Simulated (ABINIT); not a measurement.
# BeSe (F-43m): G0W0 in ABINIT against the k mesh, part 2 of 2

How does the gap of BeSe (F-43m) converge in the k mesh?

ABINIT 10.8.3; PBE and many-body steps on it, plane waves. Known limits of the many-body steps: not at the basis limit; exchange with frozen shells missing; no spin-orbit coupling; coarse k mesh.

So far. Step 5 (Empty states on the mesh, 8×8×8 mesh, 32 bands): On this mesh the gap is 2.536 eV. Step 6 (Screening, 2×2×2 mesh, 28 bands, screening to 106.1 eV): Local fields lower ε∞ by 14 %. On a Γ-centred mesh this coarse the value itself is usually too large, while a short band sum pulls it down.

The database entry behind the starting cell differs from later determinations by our own check (about 1.3 % short), so it need not match the best structure at ambient conditions.

### 8. Screening, 4×4×4 mesh, 28 bands, screening to 106.1 eV

This step: RPA screening on PBE, plane waves, norm-conserving pseudopotentials.

run.abi

```
acell 3*1.0 Angstrom
rprim 
  -0.000000000000 2.535000000000 2.535000000000
  2.535000000000 0.000000000000 2.535000000000
  2.535000000000 2.535000000000 -0.000000000000
ntypat 2
znucl 4 34
natom 2
typat 1 2
xred 
  0.000000000000 0.000000000000 0.000000000000
  0.250000000000 0.250000000000 0.250000000000
pp_dirpath "pseudos"
pseudos "Be.upf, Se.upf"
ecut 39
ngkpt 4 4 4
nshiftk 1
shiftk 0 0 0
kptopt 1
chksymbreak 0
istwfk *1
occopt 1
irdwfk 1
optdriver 3
nband 28
ecuteps 3.9
inclvkb 2
awtr 1
symchi 1
indata_prefix "in"
outdata_prefix "out"
tmpdata_prefix "tmp"
```

Command:

```console
$ OMP_NUM_THREADS=1 mpirun -n 4 abinit run.abi > log
```

Numbers of over 12 decimals in the logs are rounded to 6 here.

Output:

```text
.Version 10.8.3 of ABINIT. v10.8.2 released Aug 2026.

 Symmetries : space group F-4 3 m (#216); Bravais cF (face-center cubic)
[... echo of the input left out ...]
== DATASET  1 ==================================================================
-   mpi_nproc: 4, omp_nthreads: 1 (-1 if OMP is not activated)

--- !DatasetInfo
iteration_state: {dtset: 1, }
dimensions: {natom: 2, nkpt: 8, mband: 28, nsppol: 1, nspinor: 1, nspden: 1, mpw: 2637, }
cutoff_energies: {ecut:  39.0, pawecutdg:  -1.0, }
electrons: {nelect:   2.00000000E+01, charge:   0.00000000E+00, occopt:   1.00000000E+00, tsmear:   1.00000000E-02, }

 SCREENING: Calculation of the susceptibility and dielectric matrices

 Based on a program developped by R.W. Godby, V. Olevano, G. Onida, and L. Reining.
 Incorporated in ABINIT by V. Olevano, G.-M. Rignanese, and M. Torrent.
.Using double precision arithmetic ; gwpc =  8

[... cell and pseudopotentials left out ...]
--------------------------------------------------------------------------------

 ==== K-mesh for the wavefunctions ====
 Number of points in the irreducible wedge :     8
[... list of points left out ...]
 Together with 24 symmetry operations and time-reversal symmetry
 yields    64 points in the full Brillouin Zone.

 ==== Q-mesh for the screening function ====
 Number of points in the irreducible wedge :     8
[... list of points left out ...]
 Together with 24 symmetry operations and time-reversal symmetry
 yields    64 points in the full Brillouin Zone.

 setmesh: FFT mesh size selected  =    25x   25x   25
          total number of points  =        15625

 vcoul_init : cutoff-mode = AUXILIARY_FUNCTION
 q-points for optical limit:   1
     1)      0.000010    0.000020    0.000030

- screening: taking advantage of time-reversal symmetry
- Maximum band index for partially occupied states nbvw = 10
- Remaining bands to be divided among processors   nbcw = 18
- Number of bands treated by each node ~4

 Number of electrons calculated from density =   20.0000; Expected =   20.0000
 average of density, n =  0.090964
 r_s =    1.3794
 omega_plasma =   29.0931 [eV]

 calculating chi0 at frequencies [eV] :
  1    0.000000E+00    0.000000E+00
  2    0.000000E+00    2.909312E+01

--------------------------------------------------------------------------------
  q-point number  1        q = ( 0.000000, 0.000000, 0.000000) [r.l.u.]
--------------------------------------------------------------------------------
[... chi0 elements left out ...]
 For q-point:  0.000010 0.000020 0.000030
  dielectric constant =   6.9100
  dielectric constant without local fields =   7.8941

  Average fulfillment of the sum rule on Im[epsilon] for q-point    1 :     27.82  [%]
[... wings left out ...]
  q-point number  2        q = ( 0.250000, 0.000000, 0.000000) [r.l.u.]
--------------------------------------------------------------------------------
[... chi0 elements left out ...]
  Average fulfillment of the sum rule on Im[epsilon] for q-point    2 :     43.40  [%]

 [... 6 further q-points ...]
```

It took 6.8 s on 4 MPI ranks of Arm Neoverse N1, shared host; peak memory 0.41 GiB; 27 s of CPU time.

This step gave:

```yaml
eps_infinity_with_local_fields_on_this_mesh_along_the_program_s_q_direction: 6.91
the_same_without_local_fields: 7.894
plasma_frequency: 29.09 eV
plane_waves_in_the_screening_matrix: 65
```

### 9. 4×4×4

The self-energy is evaluated for the states that the input lists, and the levels follow from it, in one-shot runs by the linearised quasiparticle equation.

This step: G0W0 on PBE, plane waves, norm-conserving pseudopotentials.

Changes to run.abi since step 8:

```diff
@@ -23,8 +23,17 @@
 irdwfk 1
-optdriver 3
+optdriver 4
 nband 28
+gwcalctyp 0
+ecutsigx 39
+symsigma 1
+nkptgw 2
+kptgw 
+  0.0000000000 0.0000000000 0.0000000000
+  0.5000000000 0.5000000000 0.0000000000
+bdgw 
+  8 14
+  9 12
 ecuteps 3.9
-inclvkb 2
-awtr 1
-symchi 1
+irdscr 1
+ppmodel 1
 indata_prefix "in"
```

Output:

```text
.Version 10.8.3 of ABINIT. v10.8.2 released Aug 2026.

 Symmetries : space group F-4 3 m (#216); Bravais cF (face-center cubic)
[... echo of the input left out ...]
== DATASET  1 ==================================================================
-   mpi_nproc: 4, omp_nthreads: 1 (-1 if OMP is not activated)

--- !DatasetInfo
iteration_state: {dtset: 1, }
dimensions: {natom: 2, nkpt: 8, mband: 28, nsppol: 1, nspinor: 1, nspden: 1, mpw: 2637, }
cutoff_energies: {ecut:  39.0, pawecutdg:  -1.0, }
electrons: {nelect:   2.00000000E+01, charge:   0.00000000E+00, occopt:   1.00000000E+00, tsmear:   1.00000000E-02, }

 SIGMA: Calculation of the GW corrections

 Based on a program developped by R.W. Godby, V. Olevano, G. Onida, and L. Reining.
 Incorporated in ABINIT by V. Olevano, G.-M. Rignanese, and M. Torrent.
.Using double precision arithmetic ; gwpc =  8

[... cell and pseudopotentials left out ...]
--------------------------------------------------------------------------------

 ==== K-mesh for the wavefunctions ====
 Number of points in the irreducible wedge :     8
[... list of points left out ...]
 Together with 24 symmetry operations and time-reversal symmetry
 yields    64 points in the full Brillouin Zone.

 ==== Q-mesh for screening function ====
 Number of points in the irreducible wedge :     8
[... list of points left out ...]
 Together with 24 symmetry operations and time-reversal symmetry
 yields    64 points in the full Brillouin Zone.

 vcoul_init : cutoff-mode = AUXILIARY_FUNCTION
 q-points for optical limit:   1
     1)      0.000010    0.000020    0.000030
 setmesh: FFT mesh size selected  =    40x   40x   40
          total number of points  =        64000

 Number of electrons calculated from density =   20.0000; Expected =   20.0000
[...]
number of omega for Sigma on real axis              0
 max omega for Sigma on real axis  [eV]           0.00
 zcut for avoiding poles [eV]                     0.10

 EPSILON^-1 parameters (SCR file):
 dimension of the eps^-1 matrix on file             65
 dimension of the eps^-1 matrix used                65
 number of plane-waves for wavefunctions          2637
 number of bands                                    28
 number of q-points in IBZ                           8
 number of frequencies                               2
 number of real frequencies                          1
 number of imag frequencies                          1

 matrix elements of self-energy operator (all in [eV])

 Perturbative Calculation

--- !SelfEnergy_ee
iteration_state: {dtset: 1, }
kpoint     : [   0.000,    0.000,    0.000, ]
spin       : 1
KS_gap     :    4.698
QP_gap     :    6.429
Delta_QP_KS:    1.731
data: !SigmaeeData |
     Band     E0 <VxcDFT>   SigX SigC(E0)      Z dSigC/dE  Sig(E)    E-E0       E
        8   4.095 -14.348 -18.023   2.443   0.815  -0.227 -15.352  -1.005   3.090
        9   4.095 -14.348 -18.023   2.443   0.815  -0.227 -15.352  -1.005   3.090
       10   4.095 -14.348 -18.023   2.443   0.815  -0.227 -15.352  -1.005   3.090
[...]
--- !SelfEnergy_ee
iteration_state: {dtset: 1, }
kpoint     : [   0.500,    0.500,    0.000, ]
spin       : 1
KS_gap     :    5.347
QP_gap     :    7.085
Delta_QP_KS:    1.739
data: !SigmaeeData |
     Band     E0 <VxcDFT>   SigX SigC(E0)      Z dSigC/dE  Sig(E)    E-E0       E
[...]
11   6.631  -9.438  -5.262  -3.366   0.831  -0.203  -8.765   0.673   7.305
       12   8.295 -10.266  -5.601  -3.467   0.826  -0.210  -9.276   0.990   9.285

== END DATASET(S) ==============================================================
================================================================================

 -outvars: echo values of variables after computation  --------
           etotal      0.0000000000E+00
            nband          28
             nkpt           8
          spgroup         216
 [... the other variables as echoed above ...]

 Calculation completed.
```

Wall time 3.9 s (4 MPI ranks); peak memory 0.51 GiB.

This step gave:

```
G0W0 gap on the points computed              : 4.215 eV
starting gap on the mesh                     : 2.536 eV
k of the valence top                         : 0, 0, 0
k of the conduction bottom                   : 0.5, 0.5, 0
Z at the valence top                         : 0.815
Z at the conduction bottom                   : 0.831
least direct G0W0 gap on the computed points : 6.429 eV
```

The gap on the mesh goes from 2.54 eV to 4.21 eV, a correction of +1.68 eV.

### 10. Screening, 6×6×6 mesh, 28 bands, screening to 106.1 eV

This step: RPA screening on PBE, plane waves, norm-conserving pseudopotentials.

Changes to run.abi since step 9:

```diff
@@ -15,3 +15,3 @@
 ecut 39
-ngkpt 4 4 4
+ngkpt 6 6 6
 nshiftk 1
@@ -23,17 +23,8 @@
 irdwfk 1
-optdriver 4
+optdriver 3
 nband 28
-gwcalctyp 0
-ecutsigx 39
-symsigma 1
-nkptgw 2
-kptgw 
-  0.0000000000 0.0000000000 0.0000000000
-  0.5000000000 0.5000000000 0.0000000000
-bdgw 
-  8 14
-  9 12
 ecuteps 3.9
-irdscr 1
-ppmodel 1
+inclvkb 2
+awtr 1
+symchi 1
 indata_prefix "in"
```

Output:

```text
.Version 10.8.3 of ABINIT. v10.8.2 released Aug 2026.

 Symmetries : space group F-4 3 m (#216); Bravais cF (face-center cubic)
[... echo of the input left out ...]
== DATASET  1 ==================================================================
-   mpi_nproc: 4, omp_nthreads: 1 (-1 if OMP is not activated)

--- !DatasetInfo
iteration_state: {dtset: 1, }
dimensions: {natom: 2, nkpt: 16, mband: 28, nsppol: 1, nspinor: 1, nspden: 1, mpw: 2637, }
cutoff_energies: {ecut:  39.0, pawecutdg:  -1.0, }
[...]
--------------------------------------------------------------------------------
[... chi0 elements left out ...]
 For q-point:  0.000010 0.000020 0.000030
  dielectric constant =   5.8501
  dielectric constant without local fields =   6.7272

  Average fulfillment of the sum rule on Im[epsilon] for q-point    1 :     27.83  [%]
[... wings left out ...]
  q-point number  2        q = ( 0.166667, 0.000000, 0.000000) [r.l.u.]
--------------------------------------------------------------------------------
[... chi0 elements left out ...]
  Average fulfillment of the sum rule on Im[epsilon] for q-point    2 :     46.45  [%]

 [... 14 further q-points ...]
```

Wall time 33 s (4 MPI ranks); peak memory 0.59 GiB.

This step gave:

| Quantity | Value |
| --- | --- |
| ε∞ with local fields, on this mesh, along the program's q direction | 5.850 |
| the same without local fields | 6.727 |
| plasma frequency | 29.09 eV |
| plane waves in the screening matrix | 65 |

### 11. 6×6×6

This step: G0W0 on PBE, plane waves, norm-conserving pseudopotentials.

Changes to run.abi since step 10:

```diff
@@ -23,8 +23,17 @@
 irdwfk 1
-optdriver 3
+optdriver 4
 nband 28
+gwcalctyp 0
+ecutsigx 39
+symsigma 1
+nkptgw 2
+kptgw 
+  0.0000000000 0.0000000000 0.0000000000
+  0.5000000000 0.5000000000 0.0000000000
+bdgw 
+  8 14
+  9 12
 ecuteps 3.9
-inclvkb 2
-awtr 1
-symchi 1
+irdscr 1
+ppmodel 1
 indata_prefix "in"
```

Output:

```text
.Version 10.8.3 of ABINIT. v10.8.2 released Aug 2026.

 Symmetries : space group F-4 3 m (#216); Bravais cF (face-center cubic)
[... echo of the input left out ...]
== DATASET  1 ==================================================================
-   mpi_nproc: 4, omp_nthreads: 1 (-1 if OMP is not activated)

--- !DatasetInfo
iteration_state: {dtset: 1, }
dimensions: {natom: 2, nkpt: 16, mband: 28, nsppol: 1, nspinor: 1, nspden: 1, mpw: 2637, }
cutoff_energies: {ecut:  39.0, pawecutdg:  -1.0, }
[...]
Band     E0 <VxcDFT>   SigX SigC(E0)      Z dSigC/dE  Sig(E)    E-E0       E
[...]
11   6.631  -9.457  -5.386  -3.275   0.831  -0.203  -8.795   0.662   7.293
       12   8.295 -10.279  -5.697  -3.401   0.826  -0.210  -9.303   0.976   9.270

== END DATASET(S) ==============================================================
================================================================================

 -outvars: echo values of variables after computation  --------
           etotal      0.0000000000E+00
            nband          28
             nkpt          16
          spgroup         216
 [... the other variables as echoed above ...]

 Calculation completed.
```

Run time: 5.2 s. Hardware: 4 MPI ranks; peak memory 0.74 GiB.

This step gave:

| Item | Value |
| --- | --- |
| G0W0 gap on the points computed | 4.242 eV |
| starting gap on the mesh | 2.536 eV |
| k of the valence top | 0, 0, 0 |
| k of the conduction bottom | 0.5, 0.5, 0 |
| least direct G0W0 gap on the computed points | 6.447 eV |

Against the run before, the gap moves by +0.027 eV.

### 12. Screening, 8×8×8 mesh, 28 bands, screening to 106.1 eV

This step: RPA screening on PBE, plane waves, norm-conserving pseudopotentials.

Changes to run.abi since step 11:

```diff
@@ -15,3 +15,3 @@
 ecut 39
-ngkpt 6 6 6
+ngkpt 8 8 8
 nshiftk 1
@@ -23,17 +23,8 @@
 irdwfk 1
-optdriver 4
+optdriver 3
 nband 28
-gwcalctyp 0
-ecutsigx 39
-symsigma 1
-nkptgw 2
-kptgw 
-  0.0000000000 0.0000000000 0.0000000000
-  0.5000000000 0.5000000000 0.0000000000
-bdgw 
-  8 14
-  9 12
 ecuteps 3.9
-irdscr 1
-ppmodel 1
+inclvkb 2
+awtr 1
+symchi 1
 indata_prefix "in"
```

Output:

```text
.Version 10.8.3 of ABINIT. v10.8.2 released Aug 2026.

 Symmetries : space group F-4 3 m (#216); Bravais cF (face-center cubic)
[... echo of the input left out ...]
== DATASET  1 ==================================================================
-   mpi_nproc: 4, omp_nthreads: 1 (-1 if OMP is not activated)

--- !DatasetInfo
iteration_state: {dtset: 1, }
dimensions: {natom: 2, nkpt: 29, mband: 28, nsppol: 1, nspinor: 1, nspden: 1, mpw: 2637, }
cutoff_energies: {ecut:  39.0, pawecutdg:  -1.0, }
[...]
--------------------------------------------------------------------------------
[... chi0 elements left out ...]
 For q-point:  0.000010 0.000020 0.000030
  dielectric constant =   5.6327
  dielectric constant without local fields =   6.4947

  Average fulfillment of the sum rule on Im[epsilon] for q-point    1 :     27.77  [%]
[... wings left out ...]
  q-point number  2        q = ( 0.125000, 0.000000, 0.000000) [r.l.u.]
--------------------------------------------------------------------------------
[... chi0 elements left out ...]
  Average fulfillment of the sum rule on Im[epsilon] for q-point    2 :     47.73  [%]

 [... 27 further q-points ...]
```

Wall time 2.4 min (4 MPI ranks); peak memory 0.89 GiB.

Numbers from this step:

* ε∞ with local fields, on this mesh, along the program's q direction: 5.633
* the same without local fields: 6.495
* plasma frequency: 29.09 eV
* plane waves in the screening matrix: 65

### 13. 8×8×8

This step: G0W0 on PBE, plane waves, norm-conserving pseudopotentials.

Changes to run.abi since step 12:

```diff
@@ -23,8 +23,17 @@
 irdwfk 1
-optdriver 3
+optdriver 4
 nband 28
+gwcalctyp 0
+ecutsigx 39
+symsigma 1
+nkptgw 2
+kptgw 
+  0.0000000000 0.0000000000 0.0000000000
+  0.5000000000 0.5000000000 0.0000000000
+bdgw 
+  8 14
+  9 12
 ecuteps 3.9
-inclvkb 2
-awtr 1
-symchi 1
+irdscr 1
+ppmodel 1
 indata_prefix "in"
```

Output:

```text
.Version 10.8.3 of ABINIT. v10.8.2 released Aug 2026.

 Symmetries : space group F-4 3 m (#216); Bravais cF (face-center cubic)
[... echo of the input left out ...]
== DATASET  1 ==================================================================
-   mpi_nproc: 4, omp_nthreads: 1 (-1 if OMP is not activated)

--- !DatasetInfo
iteration_state: {dtset: 1, }
dimensions: {natom: 2, nkpt: 29, mband: 28, nsppol: 1, nspinor: 1, nspden: 1, mpw: 2637, }
cutoff_energies: {ecut:  39.0, pawecutdg:  -1.0, }
[...]
Band     E0 <VxcDFT>   SigX SigC(E0)      Z dSigC/dE  Sig(E)    E-E0       E
[...]
11   6.631  -9.459  -5.415  -3.250   0.832  -0.202  -8.799   0.661   7.292
       12   8.295 -10.280  -5.717  -3.385   0.827  -0.210  -9.306   0.975   9.269

== END DATASET(S) ==============================================================
================================================================================

 -outvars: echo values of variables after computation  --------
           etotal      0.0000000000E+00
            nband          28
             nkpt          29
          spgroup         216
 [... the other variables as echoed above ...]

 Calculation completed.
```

Wall time 7.6 s (4 MPI ranks); peak memory 0.65 GiB.

This step gave:

```
G0W0 gap on the points computed              : 4.245 eV
starting gap on the mesh                     : 2.536 eV
k of the valence top                         : 0, 0, 0
k of the conduction bottom                   : 0.5, 0.5, 0
least direct G0W0 gap on the computed points : 6.451 eV
```

Against the run before, the gap moves by +0.003 eV.

### 14. Side by side

Times are wall times on 4 MPI ranks of Arm Neoverse N1, shared host, good to a factor of about two. A run's time includes the screening step that it read.

```tsv
run	mesh	bands	screening cutoff (eV)	DFT gap (eV)	gap on the mesh (eV)	direct (eV)	ε∞ used	time
2×2×2	2×2×2	28	106.1	2.536	3.968	6.227	12.68	6.2 s
4×4×4	4×4×4	28	106.1	2.536	4.215	6.429	6.91	11 s
6×6×6	6×6×6	28	106.1	2.536	4.242	6.447	5.85	39 s
8×8×8	8×8×8	28	106.1	2.536	4.245	6.451	5.63	2.5 min
```

### 15. What came out

- 2×2×2: 3.968 eV
- 4×4×4: 4.215 eV
- 6×6×6: 4.242 eV
- 8×8×8: 4.245 eV
- known limits: not at the basis limit; exchange with frozen shells missing; no spin-orbit coupling; coarse k mesh

The setting moved: k mesh. From 2×2×2 to 8×8×8 the gap moves by +0.28 eV, for 24 times the time. It holds to 0.03 eV from 4×4×4 on. Bands and screening cutoff are coupled, so a series along one setting does not show full convergence. Bands and cutoff are finite, so the gap is not at the basis limit. The miss can reach some tenths of an eV and take either sign; the mesh is an error of its own. In the G0W0 runs levels were corrected at 2 k points alone, so a gap called «on the mesh» is the least over those, and an edge elsewhere would be missed. The 2×2×2 mesh is coarse for this cell, which bears on the long-range parts of exchange and screening. The norm-conserving file of at least one element keeps a d shell over frozen s and p shells of the same row. Exchange with those shells is missing from the self-energy, an error of 0.3 to 0.9 eV in cases checked, whose sign depends on which edge lies on those atoms. The many-body steps are scalar-relativistic: spin-orbit coupling is not in them.

[Paths, hosts, dates, memory and timing lines, banners, echoed tables and standing remarks are left out of the program output.]

[Logs are printed without paths, hosts, clocks, repeated set-up lines and the standing remarks that a program may print on its own settings, such as how far it seeks lower states.]

[Runs of the session that timed out or met a known fault of the program may be left out.]

[Hosts, paths, dates, database ids (printed as entryN), source tags and the programs' standing remarks are cut or masked in the printed files.]

[G0W0 gaps are taken among the corrected bands and points alone; a level outside them can change the order at an edge.]

[Where the unnamed code stands beside ABINIT at settings called matched, ABINIT's density can come from a denser mesh and the files from another edition; pairs whose starting gaps differed by over 0.03 eV were left out, so agreement reads better than it is.]
